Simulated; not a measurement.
## What other settings do to the phonons of CeSb (Fm-3m)

Which inputs matter for the phonons of CeSb (Fm-3m), and which break the run?

Main program and level: unnamed code; DFT PBEsol, scalar-relativistic, plane waves, PAW.

The database entry behind the starting cell differs from later determinations by our own check (about 0.3 % short), so it need not match the best structure at ambient conditions.

In doubt: a part-filled 4f shell, where there is one, can sit in one of many states, so energies may not be the lowest and differences between runs may mislead; derivatives with an open 4f shell can jump between states, which bears on forces and vibrations.

## 1. Starting point

The structure is cubic, space group Fm-3m (No. 225). The conventional cell has a = 6.267 Å, b = 6.267 Å, c = 6.267 Å, α = 90.00°, β = 90.00°, γ = 90.00°. Nearest to Ce lie 6 Sb at 3.13 Å. Nearest to Sb lie 6 Ce at 3.13 Å. Farther neighbours are not listed.

As a file:

```cif
data_structure
_symmetry_space_group_name_H-M 'P 1'
_symmetry_Int_Tables_number 1
_cell_length_a 4.4317
_cell_length_b 4.4317
_cell_length_c 4.4317
_cell_angle_alpha 60.000
_cell_angle_beta 60.000
_cell_angle_gamma 60.000
_cell_volume 61.55
loop_
_atom_site_label
_atom_site_type_symbol
_atom_site_fract_x
_atom_site_fract_y
_atom_site_fract_z
_atom_site_occupancy
Ce1 Ce 0.00000 0.00000 0.00000 1
Sb2 Sb 0.50000 0.50000 0.50000 1
```

## 2. Linear response at the zone centre

The cell comes from relaxations at this level that are not shown. The zone centre comes first: it holds the modes that light can see, as far as symmetry allows. No field response is asked, since the mesh shows no gap.

input.yaml reads:

```yaml
crystal:
  lattice:
    - [0.0, 3.1336915137, 3.1336915137]
    - [3.1336915137, 0.0, 3.1336915137]
    - [3.1336915137, 3.1336915137, 0.0]
  atoms:
    - { symbol: Ce, position: [0.0, 0.0, 0.0], spin: 0.78 }
    - { symbol: Sb, position: [0.5, 0.5, 0.5] }
kpoints:
  mp_grid: { grid: [12, 12, 12] }
hamiltonian:
  xc: pbesol
scf:
  occupations: { method: gaussian, width: 0.15 }
output:
  eigenvalues: true
  populations: true
magnetization:
  spin_polarized: true
phonons:
  method: dfpt
```

Launch:

```bash
$ dft run input.yaml --threads 8 --pin off --max-ram 14336MiB --backend cpu --events-out ev --progress --plain --runs-dir out
```

Numbers of over 12 decimals in the logs are rounded to 6 here.

What it wrote:

```text
Warning: where an SCF of this run starts from atoms to list the orders of its open shells, Ce (site 0, from 0) starts with 0.97 μB on its 4f shell, in the place of the 0.78 μB that the deck gives it: an open f shell starts with all that it can hold by Hund's first rule. To start from spheres of the given moment, type scf.initial_density.shell_occupations: []
Ce: projections on atomic orbitals take those of the free atom [Kr 4d10] 4f1 5s2 5p6 5d1 6s2, of charge +0.00 (hamiltonian.pseudopotentials.projection_atoms); the dataset's partial waves leave at most 1.4e-5 of an orbital's norm unspanned inside its sphere
band count auto-derived: 24 (N_el = 27.0; filled up to band 14; 18 by the electrons, moments and atoms)
Engine: dft, x86_64-unknown-linux-gnu
Pseudopotentials: kind: paw
Pseudopotential: Ce, paw, valence charge 12, recommended cutoff 420 eV (normal), Ce.paw
Pseudopotential: Sb, paw, valence charge 15, recommended cutoff 420 eV (normal), Sb.paw
Functional definition: PBEsol
  exchange = pbesol_x
  correlation = pbesol_c
Crystal: 2 atoms, lattice volume = 61.546 Å³
Basis set: ecut = 420 eV, 1243 PW (Γ), exchange–correlation on 60×60×60 points (8 copies of the dense FFT grid, shifted against one another)
Bands: 24, of which v1, the nominal top of the filled ones, is band 14 counted from 1 (13 counted from 0)
Symmetry: 48 space group operations
Space group: Fm-3m (ITA 225), of the structure as read, at distance tolerance 3.9e-5 Å
Magnetic group: BNS 225.116 (UNI 1618), of the structure as read, at distance tolerance 3.9e-5 Å
k-points: 72 of 1728
Non-local potential: Ce, projectors of the file, l = 0: 3, l = 1: 2, l = 2: 2, l = 3: 3
Non-local potential: Sb, projectors of the file, l = 0: 2, l = 1: 2, l = 2: 2, l = 3: 2
PAW form: soft (Blöchl's): semilocal exchange-correlation on the pseudo side does not see the compensation charge
PAW frozen core: Ce, regenerated for the run's functional, and the local potential with it (the file was generated under x = pbe(κ = 0.804, μ = 0.219515), c = pbe(β = 0.066725))
PAW frozen core: Sb, regenerated for the run's functional, and the local potential with it (the file was generated under x = pbe(κ = 0.804, μ = 0.219515), c = pbe(β = 0.066725))
PAW one-centre angular grid: Ce, 590 points (default); XC on 64 Gauss nodes
PAW one-centre angular grid: Sb, 590 points (default); XC on 64 Gauss nodes
Initial density: superposition of atomic densities (chi_scale 0.1, normalization cell, long waves kept (reshape's long-wave potential 0.00 eV rms))
Starting moments: Σ|m| = 0.78 μB on 1 of 2 sites
Initial wavefunctions: pseudopotential atomic-orbital guess
Functional: x = pbesol(κ = 0.804, μ = 0.123457), c = pbesol(β = 0.046)
SCF 1 converged in 12 iterations: F = -12894.919817 eV  dr2 = 3.33e-9
  greatest PAW one-centre occupation: 0.996 electrons in one spin orbital (limit 2), on the Sb atom at site 1 (counted from 0), in its partial waves of l = 2
a single point of the input's cell can leave the moments in the input for a lower state (scf.lower_state_search): this run first made a single point of its cell. This run's own SCFs start from the density of the state that the single point found, with the moments in the input. The single point stayed on the moments in the input.
k-points: 163 of 1728 (irreducible under 8 space group operations, time reversal used)
Initial density: read from a saved state, or passed on in memory by an earlier SCF of this step, an earlier step, the calling program or the single point that the run made first
Stability of the state it starts from, as read at its close in the collinear treatment: not read negative (Ritz values of 1 − χ₀K, real part plus size of imaginary part, from 0.29 to 0.43, by its mixing steps under the symmetry group of the SCF that read it); its run was given moments
Starting moments: Σ|m| = 0.78 μB on 1 of 2 sites; this step starts from the density that it was given
iter 1 solved again at ethr=1.89e-7 eV; its pass at ethr=3.10e-3 eV (dr2=5.10e-5 eV) is discarded
SCF iter   1: F=—  HF=-12894.919816 eV  |F-HF|=—  |Δ(HF+E_count)|=         —  Δρ=1.46e-6 (↑1.16e-6 ↓1.46e-6)  dr2=2.35e-9  dr2_m=3.36e-11  M=0.770 μB ∫|m|=0.825 μB  β_m=0.65  ethr=1.89e-7  ⟨swp⟩=3.3  Hψ=56568  notcnv=0
eigensolver tolerance schedule: the retry pair's looser diagonalisation over-reported the residual by 21695.09 of it (diagonalisation noise at an unbounded share of the residual, at the tolerance the schedule requests for it); recorded, not acted on — ethr = c·dr2/N_el stays at c = 1.0e-1
preconditioner: auto → Kerker (q_TF=auto, 2.378 Å⁻¹)  [metal: Δε(μ)=0.006 eV  Ē_g=10.555 eV  σ=0.150 eV  W_gap=0.02  n_scr=14 (ndim 8)  ℏωp=18.3 eV  f_vac=0.002  D(μ)=7.09/eV (n_scr^D=112)]
spin=Collinear: Kerker preconditioning applied to the charge; magnetization (m = ρ↑ − ρ↓) channel mixes plain (no charge-response kernel on spin).
SCF iter   2: F=—  HF=-12894.919817 eV  |F-HF|=—  |Δ(HF+E_count)|=   1.31e-6  Δρ=8.65e-7 (↑8.65e-7 ↓6.97e-7)  dr2=1.24e-9  dr2_m=9.27e-12  M=0.770 μB ∫|m|=0.825 μB  β_m=0.41  ethr=8.71e-12  ⟨swp⟩=4.0  Hψ=20752  notcnv=0
SCF iter   3: F=—  HF=-12894.919817 eV  |F-HF|=—  |Δ(HF+E_count)|=  2.78e-10  Δρ=5.30e-7 (↑5.30e-7 ↓4.62e-7)  dr2=6.06e-10  dr2_m=4.91e-12  M=0.770 μB ∫|m|=0.825 μB  β_m=0.70  ethr=4.58e-12  ⟨swp⟩=2.0  Hψ=11352  notcnv=0
SCF iter   4: F=—  HF=-12894.919817 eV  |F-HF|=—  |Δ(HF+E_count)|=  5.64e-11  Δρ=3.78e-7 (↑3.78e-7 ↓2.67e-7)  dr2=1.79e-10  dr2_m=7.36e-12  M=0.770 μB ∫|m|=0.825 μB  β_m=0.85  ethr=2.24e-12  ⟨swp⟩=2.0  Hψ=12053  notcnv=0
SCF iter   5: F=—  HF=-12894.919817 eV  |F-HF|=—  |Δ(HF+E_count)|=  1.27e-11  Δρ=1.40e-7 (↑1.40e-7 ↓1.21e-7)  dr2=3.29e-11  dr2_m=3.67e-13  M=0.770 μB ∫|m|=0.825 μB  β_m=0.93  ethr=1.00e-12  ⟨swp⟩=2.6  Hψ=12315  notcnv=0
SCF iter   6: F=—  HF=-12894.919817 eV  |F-HF|=—  |Δ(HF+E_count)|=  7.28e-12  Δρ=6.48e-8 (↑6.48e-8 ↓5.51e-8)  dr2=7.99e-12  dr2_m=9.10e-14  M=0.770 μB ∫|m|=0.825 μB  β_m=0.96  ethr=1.00e-12  ⟨swp⟩=1.0  Hψ=7826  notcnv=0
SCF iter   7: F=-12894.919817 eV  HF=-12894.919817 eV  |F-HF|=3.64e-12  |Δ(HF+E_count)|=  1.82e-12  Δρ=7.68e-8 (↑7.68e-8 ↓2.04e-8)  dr2=3.34e-12  dr2_m=7.43e-13  M=0.770 μB ∫|m|=0.825 μB  ethr=1.00e-12  ⟨swp⟩=4.0  Hψ=29554  notcnv=0
SCF 2 converged in 7 iterations: F = -12894.919817 eV  dr2 = 3.34e-12
DFPT response loops at Γ: preconditioner auto → Kerker (q_TF=auto, 2.378 Å⁻¹) (partly filled bands, converged f_vac=0.002); β = 1.00, the filter's whole step (`scf.mixing.beta` (0.30) is not read by the response loops under this deck's `scf.mixing.preconditioner`; to damp them name `kerker` or `kerker_dos`, under which they read `scf.mixing.beta`, and type it under 1.00, their step now; both keys bind the ground state too); Broyden in place of MSR1
SCF converged after 7 iterations
Magnetization: 0.7702 μB (13.8851 up, 13.1149 down)
Absolute magnetization: 0.8260 μB (∫|ρ↑−ρ↓|, with the PAW one-centre terms)
Spin contamination: 0.0070 ħ² per cell (⟨S²⟩ above its minimum at these occupations)
Per-site moments (μB) at R_I (Å): [(0.713353, 1.292648), (-0.026234, 1.292648)]
Free energy (F): -12894.919817 eV
Harris-Foulkes:  -12894.919817 eV  (|F-HF|=3.64e-12)
Internal energy: -12894.840026 eV  (E = F + TS)
E sigma→0 (E₀):  -12894.879921 eV
Entropy (-TS):   -0.079791 eV (-39.896 meV/atom)
Fermi energy:    11.363938 eV
--- Per-component energies (eV) ---
  E_band       = -176.990310
  E_kinetic    = 579.779931
  E_local      = -2037.695577  (includes V_loc(G=0)·N_el)
  E_nonlocal   = 325.396383
  E_hartree    = 881.517556
  E_xc         = -359.695701
  E_vxc        = -344.442150  (∫ρ·V_xc dr)
  E_paw        = -9890.514918  (= ΣΔE_a)
  E_vpaw       = -463.064000  (= ΣTr[D̂ρ^β])
  E_aug_tail   = -0.000002  (compensation charges beyond the density's cutoff)
  E_ewald      = -2394.185850
  E_core_change = 0.558153  (= ΣΔE_core)
  E_smearing   = -0.079791  (= −TS)
  E_closure    = 0.000000  (closes the sum)
  Σ components = -12894.919817   (vs F -12894.919817, Δ=0.00e0)
--- Band table (eV; the first three rows and the last of 326) ---
  k-point 0 ↑: bands = [... 10 lower, 10.6525, 10.6525, 10.6525, 11.3493, 11.6877, 11.6877, 11.6877, 12.1492, ... 6 higher]
  k-point 1 ↑: bands = [... 10 lower, 10.4353, 10.5438, 10.5438, 11.3321, 11.6536, 11.6536, 11.6883, 11.9491, ... 6 higher]
  k-point 2 ↑: bands = [... 10 lower, 9.7948, 10.2365, 10.2365, 11.3024, 11.5964, 11.5964, 11.6898, 11.7312, ... 6 higher]
  k-point 162 ↓: bands = [... 10 lower, 9.0980, 9.5317, 9.5317, 11.8180, 11.8180, 11.9872, 11.9872, 12.0623, ... 6 higher]
--- Phonons (Γ-DFPT): 2 representative perturbations + reference, on 163 of 1728 k-points (Σ response iterations 6) ---
  k mesh reduced under 8 symmetry operations, with k and −k counted as one. Each operation leaves every solved perturbation unchanged. A smaller set is not used because it would not reduce the number of displacements times k-points to solve
  ASR residual: 3.588e-5 → 0.000e0 eV/Å²; symmetrization residual: 3.456e-5 eV/Å²
  ASR residual per site (eV/Å²): 3.59e-5 1.51e-5
  Γ frequencies (cm⁻¹): 0.00 0.00 0.00 155.61 155.61 155.61
  non-analytic LO–TO correction: not included (Born effective charges unavailable; polar crystals: no LO–TO splitting at Γ)
--- Löwdin populations: 2 sites ---
  site symbol       q [e]    m [muB]
     0     Ce     11.9092     0.8173
     1     Sb     15.0552    -0.0547
  spilling = 0.001319 (of n_electrons = 27.000000)
```

It took 20 s on 8 threads of Intel Xeon Platinum 8488C (Sapphire Rapids), shared host; peak memory 1.6 GiB.

Reading the cycles: dr2 is the Hartree energy of the density residual (eV), the measure of convergence; HF is the Harris–Foulkes estimate of the energy, which meets the free energy F at convergence.

This step gave:

| Item | Value |
| --- | --- |
| magnetization | 0.7702 μB |
| absolute magnetization | 0.8260 μB |
| site moments | 0.7134, -0.02623 μB |
| volume per atom | 30.77 Å³ |
| gap on the k-mesh | 0 eV |
| sum-rule residual before enforcement | 3.59e-5 eV/Å² |
| point group | m-3m |
| highest optical mode at the zone centre (no LO-TO term) | 155.6 cm⁻¹ |
| lowest optical zone-centre mode | 155.6 cm⁻¹ |

Patterns of degenerate modes are one choice out of their space. The modes at Γ (shares of kinetic energy by element, %):

| mode | frequency (cm⁻¹) | symmetry | Ce % | Sb % |
| --- | --- | --- | --- | --- |
| 1 | 0.0 | acoustic | 54 | 46 |
| 2 | 0.0 | acoustic | 54 | 46 |
| 3 | 0.0 | acoustic | 54 | 46 |
| 4 | 155.6 | T1u | 46 | 54 |
| 5 | 155.6 | T1u | 46 | 54 |
| 6 | 155.6 | T1u | 46 | 54 |

Displacements in mode 5 (155.6 cm⁻¹), the largest set to 1:
```
Ce1  0.00  0.00 -0.87
Sb2  0.00  0.00  1.00
```

Before it was imposed, the acoustic sum rule was missed by 3.6e-5 eV/Å². Small misses are needed for a sound result but don't prove that mesh and cutoff are converged. The lowest optical mode is real, 156 cm⁻¹.

## 3. Response at finite wavevector

Stability and thermal properties need the whole zone. Linear response on a 4×4×4 q mesh gives force constants as far as a supercell of that size would.

input.yaml, as its differences from that of step 2:

```diff
@@ -21 +21,8 @@
   method: dfpt
+  qmesh: [4, 4, 4]
+  temperatures: { t_max: 1000, t_step: 50 }
+  qpath:
+    path:
+      - [[0.0, 0.0, 0.0], [0.5, 0.0, 0.5], [0.625, 0.25, 0.625]]
+      - [[0.375, 0.375, 0.75], [0.0, 0.0, 0.0], [0.5, 0.5, 0.5], [0.5, 0.25, 0.75], [0.5, 0.0, 0.5]]
+    npoints: 10
```

What it wrote:

```text
[...]
Crystal: 2 atoms, lattice volume = 61.546 Å³
Basis set: ecut = 420 eV, 1243 PW (Γ), exchange–correlation on 60×60×60 points (8 copies of the dense FFT grid, shifted against one another)
Bands: 24, of which v1, the nominal top of the filled ones, is band 14 counted from 1 (13 counted from 0)
Symmetry: 48 space group operations
[...]
k-points: 72 of 1728
[...]
Starting moments: Σ|m| = 0.78 μB on 1 of 2 sites
[...]
SCF 1 converged in 12 iterations: F = -12894.919817 eV  dr2 = 3.33e-9
[...]
SCF iter   7: F=-12894.919817 eV  HF=-12894.919817 eV  |F-HF|=5.46e-12  |Δ(HF+E_count)|=    0.00e0  Δρ=8.61e-8 (↑8.61e-8 ↓1.34e-8)  dr2=4.94e-12  dr2_m=9.19e-13  M=0.770 μB ∫|m|=0.825 μB  ethr=1.00e-12  ⟨swp⟩=3.9  Hψ=12520  notcnv=0
SCF 2 converged in 7 iterations: F = -12894.919817 eV  dr2 = 4.94e-12
[...]
SCF iter   7: F=-12894.919817 eV  HF=-12894.919817 eV  |F-HF|=1.09e-11  |Δ(HF+E_count)|=    0.00e0  Δρ=8.19e-8 (↑7.56e-8 ↓8.19e-8)  dr2=9.40e-12  dr2_m=2.56e-14  M=0.770 μB ∫|m|=0.825 μB  ethr=1.00e-12  ⟨swp⟩=2.0  Hψ=5001  notcnv=0
SCF 3 converged in 7 iterations: F = -12894.919817 eV  dr2 = 9.40e-12
phonons: the bands overlap, so this run is a metal and interpolates without the dipole-dipole term. If the crystal is really an insulator or semiconductor, its LO-TO splitting is missing
NSCF: frozen V_eff on 72 k-points
WARN: eigensolver did not converge in 7 slots of this pass, the one above among them; of largest residual over every band (σ=↑ k=66): 1 band(s) unlocked (lowest unlocked band 23, counted from 0; max residual 8.02e-5 eV among the unlocked bands, 8.02e-5 eV over every band); of lowest unlocked band (σ=↑ k=4): band 23
[...]
DFPT response loops at q = (0, 0, 0) (fractional): preconditioner auto → Kerker (q_TF=auto, 2.378 Å⁻¹) (partly filled bands, converged f_vac=0.002); β = 1.00, the filter's whole step (`scf.mixing.beta` (0.30) is not read by the response loops under this deck's `scf.mixing.preconditioner`; to damp them name `kerker` or `kerker_dos`, under which they read `scf.mixing.beta`, and type it under 1.00, their step now; both keys bind the ground state too); Broyden in place of MSR1
[...]
SCF converged after 7 iterations
Magnetization: 0.7702 μB (13.8851 up, 13.1149 down)
Absolute magnetization: 0.8260 μB (∫|ρ↑−ρ↓|, with the PAW one-centre terms)
[...]
Per-site moments (μB) at R_I (Å): [(0.713353, 1.292648), (-0.026234, 1.292648)]
Free energy (F): -12894.919817 eV
[...]
Internal energy: -12894.840026 eV  (E = F + TS)
E sigma→0 (E₀):  -12894.879921 eV
Entropy (-TS):   -0.079791 eV (-39.896 meV/atom)
Fermi energy:    11.363938 eV
[...]
--- Band table (eV; the first three rows and the last of 144) ---
  k-point 0 ↑: bands = [... 10 lower, 10.6525, 10.6525, 10.6525, 11.3493, 11.6877, 11.6877, 11.6877, 12.1492, ... 6 higher]
  k-point 1 ↑: bands = [... 10 lower, 10.4353, 10.5438, 10.5438, 11.3321, 11.6536, 11.6536, 11.6883, 11.9491, ... 6 higher]
  k-point 2 ↑: bands = [... 10 lower, 9.7948, 10.2365, 10.2365, 11.3024, 11.5964, 11.5964, 11.6898, 11.7312, ... 6 higher]
  k-point 71 ↓: bands = [... 10 lower, 9.0980, 9.5317, 9.5317, 11.8180, 11.8180, 11.9872, 11.9872, 12.0623, ... 6 higher]
--- Phonons (Γ-DFPT): 2 representative perturbations + reference (Σ response iterations 6) ---
  ASR residual: 2.996e-5 → 0.000e0 eV/Å²; symmetrization residual: 4.906e-5 eV/Å²
  ASR residual per site (eV/Å²): 1.31e-5 3.00e-5
  Γ frequencies (cm⁻¹): 0.00 0.00 0.00 155.61 155.61 155.61
--- Phonons (arbitrary-q DFPT): 8 irreducible q on the 4×4×4 mesh ---
  q = [0.0000, 0.0000, 0.0000] (star 1, of the zone-centre solve; hermiticity 1.69e-5, symmetrization 1.88e-12): 0.00 0.00 0.00 155.61 155.61 155.61
  q = [0.0000, 0.0000, 0.2500] (star 8, 2 solved perturbations on 936 of 1728 k-point pairs; hermiticity 5.64e-6, symmetrization 1.65e-12): 63.17 63.17 74.52 143.20 143.20 146.11
[...]
q = [0.0000, 0.2500, 0.2500] (star 6, 4 solved perturbations in 1608 linear systems a pass and spin channel, the states on 510 of 1728 k-point pairs; hermiticity 9.76e-6, symmetrization 3.46e-13): 37.55 37.55 109.86 123.50 153.19 153.19
[...]
sum rule: each row above includes the acoustic sum rule's correction from the zone centre's row sums; it moved no ω² by more than (0.26 cm⁻¹)²
  mesh force constants: q→R imaginary residual 5.18e-18; ASR residual 2.996e-5 → 0.000e0 eV/Å²; symmetrization residual 6.217e-15 eV/Å²
  interpolated dispersion: 62 rows × 6 modes
  density of states and harmonic sums: on the 20×20×20 q-mesh, interpolated from the force constants of a 4×4×4 supercell (no non-analytic term)
  largest difference from the sums on the solved wave vectors: F 1.48e-2 eV, S 1.88e-5 and C_V 4.01e-6 eV/K
  zero-point energy: 0.041118 eV/cell   skipped modes (ω ≤ 0): 3   left out of the sums: 6.25e-5 of the cell's modes: C_V's classical limit lies that fraction below 3 k_B per atom; for a crystal, a wire or a layer, F and S can be off by more, and a phonons.interpolated_qmesh denser along its periods is the remedy for the sampling
--- Löwdin populations: 2 sites ---
  site symbol       q [e]    m [muB]
     0     Ce     11.9092     0.8173
     1     Sb     15.0552    -0.0547
  spilling = 0.001319 (of n_electrons = 27.000000)
```

Wall time 8.1 min (8 threads); peak memory 9.1 GiB; 58 min of CPU time.

Numbers from this step:

```
sum-rule residual before enforcement                    : 3.00e-5 eV/Å²
lowest frequency on the path                            : 0 cm⁻¹
highest frequency on the path or at a solved wavevector : 155.6 cm⁻¹
mean frequency                                          : 110.6 cm⁻¹
Debye temperature (second moment)                       : 216 K
logarithmic mean frequency                              : 103.3 cm⁻¹
lowest mode on the q mesh (acoustic modes at Γ apart)   : 37.55 cm⁻¹
zero-point energy per atom                              : 20.56 meV
heat capacity at 300 K                                  : 24.31 J/(mol atoms K)
vibrational entropy at 300 K                            : 42.78 J/(mol atoms K)
```

Frequencies (cm⁻¹) solved at each irreducible wavevector; negative means imaginary. Frequencies by wavevector, by row:

| q in reciprocal lattice units | star | mode 1 | mode 2 | mode 3 | mode 4 | mode 5 | mode 6 |
| --- | --- | --- | --- | --- | --- | --- | --- |
| 0 0 0 | 1 | 0 | 0 | 0 | 155.6 | 155.6 | 155.6 |
| 0 0 0.25 | 8 | 63.2 | 63.2 | 74.5 | 143.2 | 143.2 | 146.1 |
| 0 0 -0.5 | 4 | 108.6 | 108.6 | 117.1 | 117.1 | 122 | 137.6 |
| 0 0.25 0.25 | 6 | 37.5 | 37.5 | 109.9 | 123.5 | 153.2 | 153.2 |
| 0 0.25 -0.5 | 24 | 78.5 | 80.8 | 91 | 139.8 | 141.7 | 146.9 |
| 0 0.25 -0.25 | 12 | 49.7 | 106.5 | 119.7 | 120.1 | 127.7 | 152.5 |
| 0 -0.5 -0.5 | 3 | 57.7 | 57.7 | 69.9 | 150.9 | 150.9 | 152 |
| 0.25 -0.5 -0.25 | 6 | 62.6 | 62.6 | 119 | 122.8 | 151.6 | 151.6 |

Symmetry leaves 8 wavevectors to solve. The lowest mode among them, the acoustic zeros apart, lies at q = (0, 0.25, 0.25) and is real, 37.5 cm⁻¹.

[end of part 1 of 2]

[Logs are printed without paths, hosts, clocks, repeated set-up lines and the standing remarks that a program may print on its own settings, such as how far it seeks lower states.]

[Hosts, paths, dates, database ids (printed as entryN), source tags and the programs' standing remarks are cut or masked in the printed files.]
